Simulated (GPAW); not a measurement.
## Quasiparticle gap of LiBr (P6_3mc) in GPAW

Wanted: ground state, empty states, screening and self-energy for LiBr (P6_3mc).

Method: LDA and many-body steps on it, plane waves, in GPAW 26.7.0.

Report form: the programs' logs are mostly left out.

## Step 1: The structure

The structure is hexagonal, space group P6_3mc (No. 186). The conventional cell has a = 4.140 Å, b = 4.140 Å, c = 6.693 Å, α = 90.00°, β = 90.00°, γ = 120.00°. Nearest to Li lie 4 Br at 2.52 to 2.54 Å. Nearest to Br lie 4 Li at 2.52 to 2.54 Å. Farther neighbours and most contacts between anions are not listed.

Coordinates:

```
Li Br
1.0
     4.13987    0.00000    0.00000
    -2.06994    3.58523    0.00000
     0.00000    0.00000    6.69329
Li Br
2 2
Direct
  0.66667 0.33333 0.87688
  0.33333 0.66667 0.37688
  0.66667 0.33333 0.49812
  0.33333 0.66667 0.99812
```

The cell and positions are those that the Materials Project relaxed with its own functionals (PBE, PBE+U or r2SCAN), kept fixed. This is not the form that LiBr usually takes at ambient conditions.

## Step 2: Ground state

This step: GPAW 26.7.0; DFT, LDA, plane waves, PAW.

The ground-state density comes first.

Contents of run.py:

```python
import json
import numpy as np
from gpaw.mpi import world
from ase import Atoms
from gpaw import GPAW, PW, FermiDirac

atoms = Atoms(['Li', 'Li', 'Br', 'Br'],
    cell=[[4.1398709784, 0.0000000000, 0.0000000000],
      [-2.0699354892, 3.5852334357, 0.0000000000],
      [0.0000000000, 0.0000000000, 6.6932914900]],
    scaled_positions=[[0.6666666667, 0.3333333333, 0.8768752400],
      [0.3333333333, 0.6666666667, 0.3768752400],
      [0.6666666667, 0.3333333333, 0.4981227600],
      [0.3333333333, 0.6666666667, 0.9981227600]],
    pbc=(True, True, True))
calc = GPAW(mode=PW(600),
    xc='LDA',
    kpts={'size': (6, 6, 4), 'gamma': True},
    occupations=FermiDirac(0.001),
    nbands=-8,
    convergence={'density': 1e-6, 'bands': -3},
    maxiter=100,
    txt='gs.txt')
atoms.calc = calc
res = {'energy': atoms.get_potential_energy()}
kpts = calc.get_ibz_k_points()
res['kpts'] = kpts
res['eigenvalues'] = [calc.get_eigenvalues(kpt=k) for k in range(len(kpts))]
res['n_electrons'] = calc.get_number_of_electrons()
calc.write('gs.gpw')

if world.rank == 0:
    with open('result.json', 'w') as f:
        json.dump(res, f, default=lambda x: x.tolist())
```

The run is started by

```bash
$ mpirun -n 4 gpaw python run.py
```

It took 6.7 s on 4 MPI ranks of Intel Xeon Platinum 8488C (Sapphire Rapids), shared host; peak memory 0.73 GiB; 26 s of CPU time.

Numbers from this step:

```yaml
total_energy: -14.51 eV
gap: 4.632 eV
k_of_the_valence_top: 0, 0, 0
k_of_the_conduction_bottom: 0, 0, 0
least_direct_gap: 4.632 eV
```

The gap is direct, at Γ.

## Step 3: Empty states on the mesh, 3×3×2 mesh, 128 bands

The sums over transitions need many empty states on a uniform mesh; this step solves for them.

Contents of run.py:

```python
import json
import numpy as np
from gpaw.mpi import world
from gpaw import GPAW

calc = GPAW('gs.gpw').fixed_density(kpts={'size': (3, 3, 2), 'gamma': True},
    nbands=149,
    convergence={'bands': 128},
    txt='nscf.txt')
calc.write('full.gpw', mode='all')
res = {}
kpts = calc.get_ibz_k_points()
res['kpts'] = kpts
res['eigenvalues'] = [calc.get_eigenvalues(kpt=k) for k in range(len(kpts))]
res['n_electrons'] = calc.get_number_of_electrons()

if world.rank == 0:
    with open('result.json', 'w') as f:
        json.dump(res, f, default=lambda x: x.tolist())
```

The run is started by

```bash
$ mpirun -n 4 gpaw python run.py
```

Run time: 18 s. Hardware: 4 MPI ranks; peak memory 0.79 GiB; 71 s of CPU time.

This step gave:

```
gap                                                           : 4.632 eV
k of the valence top                                          : 0, 0, 0
k of the conduction bottom                                    : 0, 0, 0
least direct gap                                              : 4.632 eV
k points computed                                             : 6
lowest point of the top converged band, above the valence top : 62.6546 eV
```

On this mesh the gap is 4.632 eV.

## Step 4: Screening and self-energy, 3×3×2 mesh, 118 bands, screening to 65 eV

G0W0 replaces the xc potential by the self-energy, built once from these orbitals. Only a window of levels is corrected, while the sums run over the empty bands that the input names.

This step: G0W0 on LDA, plane waves, PAW.

Contents of run.py:

```python
import json
import numpy as np
from gpaw.mpi import world
from gpaw.response.g0w0 import G0W0

gw = G0W0('full.gpw',
    filename='gw',
    kpts=[0],
    bands=(6, 10),
    ecut=65,
    nbands=118,
    integrate_gamma='WS',
    ppa=True)
gw.calculate()
res = {mode: {k: v for k, v in r.items() if k != 'sigma_eskwn'}
       for mode, r in gw.all_results.items()}

if world.rank == 0:
    with open('result.json', 'w') as f:
        json.dump(res, f, default=lambda x: x.tolist())
```

The run is started by

```bash
$ mpirun -n 4 gpaw python run.py
```

Wall time 12 s (4 MPI ranks); peak memory 1 GiB; 48 s of CPU time.

Numbers from this step:

| Item | Value |
| --- | --- |
| G0W0 gap on the points computed | 7.000 eV |
| least direct G0W0 gap on the computed points | 7.000 eV |
| Z at the valence top | 0.8219 |
| Z at the conduction bottom | 0.8558 |
| starting gap on the mesh | 4.632 eV |
| k of the valence top | 0, 0, 0 |
| k of the conduction bottom | 0, 0, 0 |

The gap on the mesh goes from 4.63 eV to 7.00 eV, a correction of +2.37 eV.

Limits: finite bands, cutoff and mesh; no spin-orbit coupling; coarse k mesh. v1 is the top filled band, c1 the lowest empty one. Levels before and after the correction, in eV, zero at the valence-band top of each column:

```
           conduction bottom  valence top
Kohn-Sham               4.63         0.00
     G0W0               7.00         0.00
```

```csv
,level,energy (eV)
Kohn-Sham,Γ v2,-0.042
Kohn-Sham,Γ v1,0.000
Kohn-Sham,Γ c1,4.632
Kohn-Sham,Γ c2,6.664
G0W0,Γ v2,-0.068
G0W0,Γ v1,0.000
G0W0,Γ c1,7.000
G0W0,Γ c2,9.185
```

## Step 5: Where the time went

Times are wall times on 4 MPI ranks of Intel Xeon Platinum 8488C (Sapphire Rapids), shared host, good to a factor of about two.

| step | time | share | memory (GiB) |
| --- | --- | --- | --- |
| ground state | 6.7 s | 18 % | 0.73 |
| empty states on the mesh | 18 s | 49 % | 0.79 |
| screening and self-energy | 12 s | 33 % | 1.0 |

## Step 6: Results

* LDA gap: 4.63 eV, direct
* G0W0 gap on the mesh: 7.00 eV
* GW settings: 3×3×2 mesh, 118 bands, screening to 65 eV, Godby-Needs plasmon pole
* known limits: not at the basis limit; no spin-orbit coupling; coarse k mesh

In words: G0W0 moves the gap on the mesh from 4.63 eV to 7.00 eV (+2.37 eV), with Z of 0.82 and 0.86 at the edges. Only 1 of the mesh's irreducible points was corrected, so a valley elsewhere could overtake. Bands and cutoff are finite, so the gap is not at the basis limit. The miss can reach some tenths of an eV and take either sign; the mesh is an error of its own. These stock PAW sets were not made for GW; the filled d or f shell of Br lies in the frozen core, which bears on start and correction. In the G0W0 run levels were corrected at 1 k point alone, so a gap called «on the mesh» is the least over those, and an edge elsewhere would be missed. The 3×3×2 mesh is coarse for this cell, which bears on the long-range parts of exchange and screening. The many-body steps are scalar-relativistic: spin-orbit coupling is not in them.

[Paths, hosts, dates, memory and timing lines, banners, echoed tables and standing remarks are left out of the program output.]

[Logs are printed without paths, hosts, clocks, repeated set-up lines and the standing remarks that a program may print on its own settings, such as how far it seeks lower states.]

[Runs of the session that timed out or met a known fault of the program may be left out.]

[Hosts, paths, dates, database ids (printed as entryN), source tags and the programs' standing remarks are cut or masked in the printed files.]
